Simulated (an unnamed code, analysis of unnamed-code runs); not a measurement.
# H centre (neutral interstitial F) in CaF2: hyperfine coupling, PBE0 with 0.1 exact exchange, part 2 of 2

Subject: H centre (neutral interstitial F) in CaF2. Wanted: its hyperfine coupling, in one set-up (PBE0 with 0.1 exact exchange, 24-site cell, PBE lattice, 420 eV, k: the zone centre alone, relaxed with the hybrid). The model is a cell of 24 host atoms with 1 F put in. The isotropic coupling follows from the spin density at the nucleus, the nuclear g-factor and the total spin. Exact exchange opens the gap, stiffens bonds and lessens the self-interaction error, at many times the cost.

unnamed code; PBE0 with 0.1 exact exchange, 24-site cell, PBE lattice, 420 eV, k: the zone centre alone, relaxed with the hybrid.

So far: Set-up; Relaxation, charge 0.

In doubt: the hybrid run may have settled on a false gap or state (step 2), so the values of those runs are not to be relied on.

## (2) Relaxation, charge 0 (continued)

Level of this step: plane-wave PAW DFT, PBE0 form with 0.1 exact exchange; relaxation of all atoms of a defect supercell (unnamed code).

Relaxation path:

```
step  energy less that of the first step (eV)  largest force component (eV/Å)
   1                                   0.0000                          1.4096
   2                                  -0.4908                          0.7166
   3                                  -0.6543                          0.5012
   4                                  -0.7496                          0.1133
   5                                  -0.7665                          0.0400
   6                                  -0.7678                          0.0621
   7                                  -0.7706                          0.0205
   8                                  -0.7708                          0.0104
```

The run keeps the 6 symmetry operations that it works with, so distortions that break them were not tested.

The atoms that moved most (Å):

| atom | dx | dy | dz | length |
| --- | --- | --- | --- | --- |
| F3 | 0.215 | -0.215 | 0.215 | 0.372 |
| F25 | 0.209 | -0.209 | 0.209 | 0.363 |
| F11 | 0.100 | 0.105 | -0.105 | 0.180 |
| F20 | -0.105 | 0.105 | 0.100 | 0.180 |
| F8 | -0.105 | -0.100 | -0.105 | 0.180 |
| F24 | 0.066 | -0.066 | 0.066 | 0.114 |
| Ca7 | -0.066 | 0.066 | -0.066 | 0.114 |
| F6 | -0.068 | 0.068 | 0.007 | 0.097 |

Final coordinates:

```xyz
25
Lattice="0.0000 5.5104 5.5104 5.5104 0.0000 5.5104 5.5104 5.5104 0.0000" Properties=species:S:1:pos:R:3 pbc="T T T"
Ca   -0.0346    0.0175   -0.0346
F     1.3432    1.4120    1.3432
F     4.1457    4.1200    4.1457
Ca    2.7377    2.7898   -0.0346
F     4.1079    4.1578    1.4452
F     6.8197    6.9563    4.1395
Ca    2.6894    0.0658    2.6894
F     4.0274    1.2774    4.0274
F     6.8988    4.1886    6.8988
Ca    5.5296    2.7360    2.7297
F     6.9883    4.2382    4.0274
F     9.5875    6.8773    6.8988
Ca   -0.0346    2.7898    2.7377
F     1.4452    4.1578    4.1079
F     4.1395    6.9563    6.8197
Ca    2.7112    5.5544    2.7112
F     4.1079    6.8204    4.1079
F     6.8197    9.6366    6.8197
Ca    2.7297    2.7360    5.5296
F     4.0274    4.2382    6.9883
F     6.8988    6.8773    9.5875
Ca    5.5296    5.5359    5.5296
F     6.8729    6.9032    6.8729
F     9.7092    9.5773    9.7092
F     5.2742    2.9915    5.2742
```

Neighbours of F25 at the end:

| atom | distance (Å) |
| --- | --- |
| F3 | 1.955 |
| F20 | 2.459 |
| F11 | 2.459 |
| F8 | 2.459 |
| Ca22 | 2.570 |
| Ca19 | 2.570 |
| Ca10 | 2.570 |
| F9 | 2.591 |
| F21 | 2.591 |
| F12 | 2.591 |

Read from the output:

```yaml
free_energy: -28325.6551 eV
total_moment: 1 μB
integral_of_the_absolute_spin_density: 1.097 μB
spin_contamination: 0.003292
```

The relaxation ends 31 meV an atom lower, with a largest force component of 0.010 eV/Å.

## (3) Contact spin densities

The relaxed structure is kept, and the final numbers are taken at the final level and k-points.

This step: plane-wave PAW DFT, PBE0 form with 0.1 exact exchange; single point of a defect supercell.

point/input.yaml

```yaml
crystal:
  lattice:
    - [0.0, 5.51043522, 5.51043522]
    - [5.51043522, 0.0, 5.51043522]
    - [5.51043522, 5.51043522, 0.0]
  atoms:
    - { symbol: Ca, position: [0.001588269, -0.007860916, 0.001588269] }
    - { symbol: F, position: [0.128121789, 0.115634634, 0.128121789] }
    - { symbol: F, position: [0.373836049, 0.378491852, 0.373836049] }
[... 1 atom line left out ...]
    - { symbol: F, position: [0.135665392, 0.12660527, 0.618864669] }
[... 2 atom lines left out ...]
    - { symbol: F, position: [0.115906018, 0.614963733, 0.115906018] }
[... 1 atom line left out ...]
    - { symbol: Ca, position: [-0.005797588, 0.501175143, 0.502311223] }
    - { symbol: F, position: [0.115906018, 0.614963733, 0.653224231] }
[... 2 atom lines left out ...]
    - { symbol: F, position: [0.618864669, 0.12660527, 0.135665392] }
[... 1 atom line left out ...]
    - { symbol: Ca, position: [0.503993363, -0.01198009, 0.503993363] }
    - { symbol: F, position: [0.618864669, 0.12660527, 0.618864669] }
[... 1 atom line left out ...]
    - { symbol: Ca, position: [0.502311223, 0.501175143, -0.005797588] }
    - { symbol: F, position: [0.653224231, 0.614963733, 0.115906018] }
[... 1 atom line left out ...]
    - { symbol: Ca, position: [0.502311223, 0.501175143, 0.502311223] }
[... 2 atom lines left out ...]
    - { symbol: F, position: [0.271438986, 0.685683043, 0.271438986] }
basis:
  ecutwfc: 420
  xc_grid: 2
hamiltonian:
  xc: { preset: pbe0, exx: 0.1 }
kpoints:
  mp_grid: { grid: [1, 1, 1] }
magnetization:
  spin_polarized: true
  initial_magnetization: 1
  spin_locking: { lock_magnetization: hard }
scf:
  occupations: { method: fermi_dirac, width: 0.01 }
  max_iter: 120
output:
  forces: true
  efg: {}
  eigenvalues: true
checkpoint:
  read: "../relax.run"
```

Launch:

```sh
$ dft run input.yaml --threads 2 --pin off --max-ram 3768MiB --backend cpu --events-out ev --progress --plain --runs-dir out
```

Numbers of over 12 decimals in the logs are rounded to 6 here.

The program printed:

```text
[...]
Crystal: 25 atoms, lattice volume = 334.648 Å³
Basis set: ecut = 420 eV, 6567 PW (Γ), exchange–correlation on 108×108×108 points (8 copies of the dense FFT grid, shifted against one another)
Bands: 125, of which v1, the nominal top of the filled ones, is band 100 counted from 1 (99 counted from 0)
Symmetry: 6 space group operations
[...]
k-points: 1
[...]
Stability of the state it starts from, as read at its close in the collinear treatment: not read, because the functional holds exact exchange (a hybrid, or Hartree-Fock), whose exchange loop this test does not read (fock_operator); its run was given moments
[...]
Frozen-core exchange: fock
[...]
atom   8  F  V_zz =    -1.555711   η = 0.0039   by run symmetry: allowed
[...]
atom  10  Ca V_zz =    -0.833768   η = 0.0743   by run symmetry: allowed
[...]
atom  11  F  V_zz =    -1.555711   η = 0.0039   by run symmetry: allowed
[...]
atom  17  F  V_zz =    +0.809825   η = 0.0230   by run symmetry: allowed
[...]
atom  19  Ca V_zz =    -0.833768   η = 0.0743   by run symmetry: allowed
[...]
atom  20  F  V_zz =    -1.555711   η = 0.0039   by run symmetry: allowed
[...]
atom  22  Ca V_zz =    -0.833768   η = 0.0743   by run symmetry: allowed
[...]
atom  25  F  V_zz =   +32.924976   η = 0.0000   by run symmetry: allowed
[...]
--- Band table (eV) ---
[...]
[key lines of the parts left out:]
Magnetization: 1.0000 μB (100.0000 up, 99.0000 down)
Free energy (F): -28325.655069 eV
Fermi energy:    3.485771 (↑ 6.747161, ↓ 3.484328) eV
```

Wall time 37 s (2 threads of Arm Neoverse V1, shared host); peak memory 0.73 GiB; 71 s of CPU time.

Numbers from this step:

- free energy: -28325.6551 eV
- total moment: 1 μB
- integral of the absolute spin density: 1.097 μB
- spin contamination: 0.003292

The largest moments in the atoms' spheres: F25 0.57, F3 0.33, F2 0.02, F9 0.01, F12 0.01, F21 0.01 μB.

Contact couplings A = (2/3) μ0 ge μB gN μN ρs / (2S h), for each element's most abundant magnetic isotope:

| atom | isotope | distance from the centre (Å) | contact spin density (e/Å³) | A (MHz) |
| --- | --- | --- | --- | --- |
| F3 | 19F | 0.78 | 0.664 | 414.2 |
| F25 | 19F | 1.17 | 0.481 | 299.9 |
| F2 | 19F | 3.91 | 0.0279 | 17.4 |
| F8 | 19F | 2.52 | -0.0125 | -7.8 |
| F11 | 19F | 2.52 | -0.0125 | -7.8 |
| F20 | 19F | 2.52 | -0.0125 | -7.8 |
| F9 | 19F | 3.29 | 0.00615 | 3.8 |
| F12 | 19F | 3.29 | 0.00615 | 3.8 |
| F21 | 19F | 3.29 | 0.00615 | 3.8 |
| F24 | 19F | 5.14 | 0.00463 | 2.9 |

## (4) Summary of results

- 19F on the interstitial side, contact part: 299.9 MHz
- 19F on the lattice side, contact part: 414.2 MHz
- integral of the absolute spin density: 1.10 μB
- time of the whole chain: 5.7 min on 2 threads

What this shows: 19F on the interstitial side, contact part: computed 299.9 MHz, measured 644.6 MHz; 344.7 MHz (53 %) below the measurement. 19F on the lattice side, contact part: computed 414.2 MHz, measured 619.4 MHz; 205.2 MHz (33 %) below the measurement. Only the isotropic (Fermi contact) part is computed, with core polarisation; no vibrational averaging. Limits: the zone centre alone is a coarse sampling for this cell; the periodic copies of the defect are only 7.8 Å apart.

[Logs are printed without paths, hosts, clocks, repeated set-up lines and the standing remarks that a program may print on its own settings, such as how far it seeks lower states.]

[Hosts, paths, dates, database ids (printed as entryN), source tags and the programs' standing remarks are cut or masked in the printed files.]

[For some hosts the program warned that the k-mesh of the response run may be too coarse for force constants and the static dielectric constant; such warnings are not shown here.]
